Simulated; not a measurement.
# MnCl2 (Scacchite): which magnetic order is lowest

Aim: find out whether MnCl2 (Scacchite) carries moments, and which collinear order costs least.

Method: PBEsol with U = 4 eV on Mn d; plane-wave spin-polarised DFT, collinear, PAW, self-consistent single point; PAW set soft_1.

This is a report of a sequence of runs, with most program output left out.

The database entry behind the starting cell has ideal inner coordinates that were not refined, so it need not match the best structure at ambient conditions.

**1. Starting point**

The structure is trigonal, space group R-3m (No. 166). The conventional cell has a = 3.686 Å, b = 3.686 Å, c = 17.470 Å, α = 90.00°, β = 90.00°, γ = 120.00°. Mn has 6 Cl at 2.58 Å nearest. Nearest to Cl lie 3 Mn at 2.58 Å. Farther neighbours and most contacts between anions are not listed.

Structure file:

```cif
data_structure
_symmetry_space_group_name_H-M 'P 1'
_symmetry_Int_Tables_number 1
_cell_length_a 6.2000
_cell_length_b 6.2000
_cell_length_c 6.2000
_cell_angle_alpha 34.586
_cell_angle_beta 34.586
_cell_angle_gamma 34.586
_cell_volume 68.52
loop_
_atom_site_label
_atom_site_type_symbol
_atom_site_fract_x
_atom_site_fract_y
_atom_site_fract_z
_atom_site_occupancy
Mn1 Mn 0.00000 0.00000 0.00000 1
Cl2 Cl 0.25000 0.25000 0.25000 1
Cl3 Cl 0.75000 0.75000 0.75000 1
```

**2. Start 1: ferro +**

The first start has every moment pointing the same way.

Contents of input.yaml:

```yaml
crystal:
  lattice:
    - [1.843, 1.0640565461, 5.8233333333]
    - [-1.843, 1.0640565461, 5.8233333333]
    - [0.0, -2.1281130922, 5.8233333333]
  atoms:
    - { symbol: Mn, position: [0.0, 0.0, 0.0], spin: 4.5 }
    - { symbol: Cl, position: [0.25, 0.25, 0.25] }
    - { symbol: Cl, position: [0.75, 0.75, 0.75] }
magnetization:
  spin_polarized: true
kpoints:
  mp_grid: { grid: [10, 10, 10] }
hamiltonian:
  xc: pbesol
  hubbard:
    sites: [{ species: Mn, l: d, u_eff: 4.0 }]
    projectors: ortho-atomic
  pseudopotentials: { kind: paw, paw: { folder: soft_1 }, xc_functional: pbe }
scf:
  occupations: { method: fermi_dirac, width: 0.05 }
checkpoint:
  write: ground.run
  compress: false
  write_wavefunctions: false
  write_every: 100000
```

On the command line:

```
$ dft run input.yaml --threads 4 --pin off --max-ram 8192MiB --backend cpu --events-out ev --progress --plain --runs-dir out
```

Run time: 6.7 s. Hardware: 4 threads of Arm Neoverse V1, shared host; peak memory 0.57 GiB.

Site moment by atom:

| atom | site moment (μB) |
| --- | --- |
| Mn1 | 4.51 |
| Cl2 | 0.06 |
| Cl3 | 0.06 |

The run ends ferromagnetic, with moments up to 4.51 μB.

**3. Run 2 (antiferro q=(0,0,1/2) +−)**

Wavevectors q are in fractions of the reciprocal vectors of the first cell as typed.

Opposed moments come next; the k mesh has the same density, so that energies compare.

To compare like with like, the orbital state of the lowest run so far is carried over.

The cell is doubled to 6 atoms to hold this order.

Contents of input.yaml:

```yaml
crystal:
  lattice:
    - [1.843, 1.0640565461, 5.8233333333]
    - [-1.843, 1.0640565461, 5.8233333333]
    - [0.0, -4.2562261844, 11.6466666666]
  atoms:
    - { symbol: Mn, position: [0.0, 0.0, 0.0], spin: 4.5 }
    - { symbol: Mn, position: [0.0, 0.0, 0.5], spin: -4.5 }
    - { symbol: Cl, position: [0.25, 0.25, 0.125] }
    - { symbol: Cl, position: [0.25, 0.25, 0.625] }
    - { symbol: Cl, position: [0.75, 0.75, 0.375] }
    - { symbol: Cl, position: [0.75, 0.75, 0.875] }
magnetization:
  spin_polarized: true
kpoints:
  mp_grid: { grid: [10, 10, 5] }
hamiltonian:
  xc: pbesol
  hubbard:
    occupation_matrices:
      a0_more:
        matrix:
          - [0.998, 0.0, 0.0, 0.0, 0.0]
          - [0.0, 0.9972, 0.0, 0.0, 0.0005]
          - [0.0, 0.0, 0.9972, 0.0005, 0.0]
          - [0.0, 0.0, 0.0005, 0.9977, 0.0]
          - [0.0, 0.0005, 0.0, 0.0, 0.9977]
      a0_less:
        matrix:
          - [0.0191, 0.0, 0.0, 0.0, 0.0]
          - [0.0, 0.0648, 0.0, 0.0, -0.0344]
          - [0.0, 0.0, 0.0648, -0.0344, 0.0]
          - [0.0, 0.0, -0.0344, 0.0465, 0.0]
          - [0.0, -0.0344, 0.0, 0.0, 0.0465]
    sites:
      - { site: 0, l: d, u_eff: 4.0, starting_ns: [{ spin: up, occupation_matrix: a0_more }, { spin: down, occupation_matrix: a0_less }] }
      - { site: 1, l: d, u_eff: 4.0, starting_ns: [{ spin: up, occupation_matrix: a0_less }, { spin: down, occupation_matrix: a0_more }] }
    projectors: ortho-atomic
  pseudopotentials: { kind: paw, paw: { folder: soft_1 }, xc_functional: pbe }
scf:
  occupations: { method: fermi_dirac, width: 0.05 }
  lower_state_search: "off"
checkpoint:
  write: ground.run
  compress: false
  write_wavefunctions: false
  write_every: 100000
output:
  write_density: true
  write_potential: true
  elf: true
  volumetric_format: npy
```

Wall time 19 s (4 threads); peak memory 1.4 GiB; 69 s of CPU time.

Site moment by atom:

| atom | site moment (μB) |
| --- | --- |
| Mn1 | 4.51 |
| Mn2 | -4.51 |
| Cl3 | 0.02 |
| Cl4 | -0.02 |
| Cl5 | -0.02 |
| Cl6 | 0.02 |

The run ends antiferromagnetic, with moments up to 4.51 μB, 0.549 meV an atom below the first run in free energy.

**4. Order 3, typed as antiferro q=(1/2,1/2,1/2) +−**

The density is converged from the given moments; the state reached depends on that start.

The shells start from the occupation matrices of the lowest run so far, in the hope that the orders share one orbital state.

This order needs a doubled cell of 6 atoms.

This run holds the same structure in another cell (a 6.200 → 12.400 Å, b 6.200 → 11.839 Å, c 12.400 → 11.839 Å, α 34.6 → 17.9°, β 34.6 → 17.3°, γ 34.6 → 17.3°).

Contents of input.yaml:

```yaml
crystal:
  lattice:
    - [3.686, 2.1281130922, 11.6466666666]
    - [0.0, 2.1281130922, 11.6466666666]
    - [1.843, -1.0640565461, 11.6466666666]
  atoms:
    - { symbol: Mn, position: [0.0, 0.0, 0.0], spin: 4.5 }
    - { symbol: Mn, position: [0.5, 0.0, 0.0], spin: -4.5 }
    - { symbol: Cl, position: [0.875, 0.25, 0.25] }
    - { symbol: Cl, position: [0.375, 0.25, 0.25] }
    - { symbol: Cl, position: [0.625, 0.75, 0.75] }
    - { symbol: Cl, position: [0.125, 0.75, 0.75] }
magnetization:
  spin_polarized: true
kpoints:
  mp_grid: { grid: [5, 10, 10] }
hamiltonian:
  xc: pbesol
  hubbard:
    occupation_matrices:
      a0_more:
        matrix:
          - [0.998, 0.0, -0.0001, 0.0001, 0.0]
          - [0.0, 0.9968, 0.0, 0.0, 0.0005]
          - [-0.0001, 0.0, 0.997, 0.0005, 0.0]
          - [0.0001, 0.0, 0.0005, 0.9977, 0.0]
          - [0.0, 0.0005, 0.0, 0.0, 0.9978]
      a0_less:
        matrix:
          - [0.0195, 0.0, 0.0004, -0.0002, 0.0]
          - [0.0, 0.0666, 0.0, 0.0, -0.0343]
          - [0.0004, 0.0, 0.0651, -0.0341, 0.0]
          - [-0.0002, 0.0, -0.0341, 0.0462, 0.0]
          - [0.0, -0.0343, 0.0, 0.0, 0.0461]
    sites:
      - { site: 0, l: d, u_eff: 4.0, starting_ns: [{ spin: up, occupation_matrix: a0_more }, { spin: down, occupation_matrix: a0_less }] }
      - { site: 1, l: d, u_eff: 4.0, starting_ns: [{ spin: up, occupation_matrix: a0_less }, { spin: down, occupation_matrix: a0_more }] }
    projectors: ortho-atomic
  pseudopotentials: { kind: paw, paw: { folder: soft_1 }, xc_functional: pbe }
scf:
  occupations: { method: fermi_dirac, width: 0.05 }
  lower_state_search: "off"
checkpoint:
  write: ground.run
  compress: false
  write_wavefunctions: false
  write_every: 100000
```

Run time: 17 s. Hardware: 4 threads; peak memory 1.7 GiB; 61 s of CPU time.

Site moment by atom:

| atom | site moment (μB) |
| --- | --- |
| Mn1 | 4.51 |
| Mn2 | -4.51 |
| Cl3 | -0.06 |
| Cl4 | 0.06 |
| Cl5 | 0.06 |
| Cl6 | -0.06 |

The run ends antiferromagnetic, with moments up to 4.51 μB, 0.228 meV an atom below the first run in free energy.

**5. Start 4: antiferro q=(0,1/2,1/2) +−**

The shells start from the occupation matrices of the lowest run so far, in the hope that the orders share one orbital state.

The cell is doubled to 6 atoms to hold this order.

This run holds the same structure in another cell (a 12.400 → 6.200 Å, b 11.839 → 12.400 Å, α 17.9 → 17.3°, β 17.3 → 30.4°, γ 17.3 → 34.6°).

input.yaml, the sections that differ from step 4:

```yaml
crystal:
  lattice:
    - [1.843, 1.0640565461, 5.8233333333]
    - [-3.686, 2.1281130922, 11.6466666666]
    - [-1.843, -1.0640565461, 11.6466666666]
  atoms:
    - { symbol: Mn, position: [0.0, 0.0, 0.0], spin: 4.5 }
    - { symbol: Mn, position: [0.0, 0.5, 0.0], spin: -4.5 }
    - { symbol: Cl, position: [0.25, 0.0, 0.25] }
    - { symbol: Cl, position: [0.25, 0.5, 0.25] }
    - { symbol: Cl, position: [0.75, 0.0, 0.75] }
    - { symbol: Cl, position: [0.75, 0.5, 0.75] }
kpoints:
  mp_grid: { grid: [10, 5, 10] }
# magnetization, hamiltonian, scf, checkpoint: as in step 4
```

It took 29 s on 4 threads; peak memory 2.2 GiB; 1.7 min of CPU time.

The run ends antiferromagnetic, with moments up to 4.51 μB, 0.440 meV an atom below the first run in free energy.

**6. Start 5: ferro +**

The same order again, its shells started from the orbital state of the lowest run.

input.yaml, as its differences from that of step 5:

```diff
@@ -3,11 +3,8 @@
     - [1.843, 1.0640565461, 5.8233333333]
-    - [-3.686, 2.1281130922, 11.6466666666]
-    - [-1.843, -1.0640565461, 11.6466666666]
+    - [-1.843, 1.0640565461, 5.8233333333]
+    - [0.0, -2.1281130922, 5.8233333333]
   atoms:
     - { symbol: Mn, position: [0.0, 0.0, 0.0], spin: 4.5 }
-    - { symbol: Mn, position: [0.0, 0.5, 0.0], spin: -4.5 }
-    - { symbol: Cl, position: [0.25, 0.0, 0.25] }
-    - { symbol: Cl, position: [0.25, 0.5, 0.25] }
-    - { symbol: Cl, position: [0.75, 0.0, 0.75] }
-    - { symbol: Cl, position: [0.75, 0.5, 0.75] }
+    - { symbol: Cl, position: [0.25, 0.25, 0.25] }
+    - { symbol: Cl, position: [0.75, 0.75, 0.75] }
 magnetization:
@@ -15,3 +12,3 @@
 kpoints:
-  mp_grid: { grid: [10, 5, 10] }
+  mp_grid: { grid: [10, 10, 10] }
 hamiltonian:
@@ -36,3 +33,2 @@
       - { site: 0, l: d, u_eff: 4.0, starting_ns: [{ spin: up, occupation_matrix: a0_more }, { spin: down, occupation_matrix: a0_less }] }
-      - { site: 1, l: d, u_eff: 4.0, starting_ns: [{ spin: up, occupation_matrix: a0_less }, { spin: down, occupation_matrix: a0_more }] }
     projectors: ortho-atomic
```

Run time: 13 s. Hardware: 4 threads; peak memory 0.89 GiB.

The run ends ferromagnetic, with moments up to 4.51 μB.

It ends on the same state as the earlier run of this order.

**7. Ranking**

Lowest of the starts tried; no proof of the ground state. Ranking, by row:

| typed order | final state | order kept | energy over the lowest (meV an atom) | energy (meV a magnetic atom) | largest moment (μB) | net moment (μB a cell) | atoms |
| --- | --- | --- | --- | --- | --- | --- | --- |
| antiferro q=(0,0,1/2) +- | antiferromagnetic | yes | 0 | 0 | 4.507 | 0 | 6 |
| antiferro q=(0,1/2,1/2) +- | antiferromagnetic | yes | 0.109 | 0.327 | 4.507 | 0 | 6 |
| antiferro q=(1/2,1/2,1/2) +- | antiferromagnetic | yes | 0.321 | 0.964 | 4.513 | 0 | 6 |
| ferro + | ferromagnetic | yes | 0.549 | 1.648 | 4.513 | 5 | 3 |

**8. Do the couplings give these energies?**

Couplings from a run on the lowest state (constrained moments), the nearest shells, then any above a tenth of the largest J:

| pair | distance (Å) | mean J (meV) | range within the shell (meV) |
| --- | --- | --- | --- |
| Mn–Mn | 3.69 | -0.306 | 0.17 |
| Mn–Mn | 6.20 | -0.00612 | 0 |
| Mn–Mn | 6.38 | -0.0135 | 0 |
| Mn–Mn | 7.21 | -0.0330 | 0 |
| Mn–Mn | 7.37 | -0.0453 | 0 |
| Mn–Mn | 8.10 | -0.00905 | 0 |
| Mn–Mn | 9.63 | -1.4e-4 | 0 |
| Mn–Mn | 9.75 | 3.0e-5 | 0 |

With E = −Σ J e·e over ordered pairs, summed pair by pair out to 11.06 Å, the orders cost (meV a magnetic atom):

| typed order | self-consistent | from the couplings |
| --- | --- | --- |
| antiferro q=(0,0,1/2) +- | 0.0 | 0.0 |
| antiferro q=(0,1/2,1/2) +- | 0.3 | 1.0 |
| antiferro q=(1/2,1/2,1/2) +- | 1.0 | 2.8 |
| ferro + | 1.6 | 3.5 |

**9. Outcome**

| Property | Result |
| --- | --- |
| lowest state found | antiferromagnetic (typed antiferro q=(0,0,1/2) +−) |
| largest site moment in that state | 4.51 μB |
| net moment a cell in that state | 0 μB |
| next state | antiferromagnetic, 0.327 meV a magnetic atom higher |

What this shows: Of the runs that finished, the antiferromagnetic state from the start «antiferro q=(0,0,1/2) +−» lies lowest, with moments up to 4.51 μB, 0.33 meV a magnetic atom below the next, another antiferromagnetic state. The two lowest states lie so close that the mesh, the functional or spin–orbit coupling could swap them. The moments on Mn change by no more than 1 % between the orders, so they keep their size. A coupling run on the lowest state with moments reads a negative rotation (-0.30 meV a cell at q = (0.10, -0.10, 0.00) of its cell, a point of a coarse mesh), so another order, collinear or not, may lie lower; for orders in the ranking the self-consistent energies outweigh this reading. The couplings rank the orders as the self-consistent runs do, but miss their sizes by more than the largest.

**Limits.** Only 4 distinct end states were reached, which is no proof of the ground state: further patterns and wavevectors are not in the ranking. The cell is a database entry; whether it is the phase that this substance takes at low temperature was not checked, so the results belong to this structure alone. The program's own search for lower states was off in the run that this rests on.

[Logs and program files are shortened in this print: banners, set-up blocks, solver, clock and traceback lines can be left out without a mark of their own.]

[Logs are printed without paths, hosts, clocks, repeated set-up lines and the standing remarks that a program may print on its own settings, such as how far it seeks lower states.]

[Hosts, paths, dates, database ids (printed as entryN), source tags and the programs' standing remarks are cut or masked in the printed files.]

[Where a cell is said to come from a database of computed structures, the database is the Materials Project.]
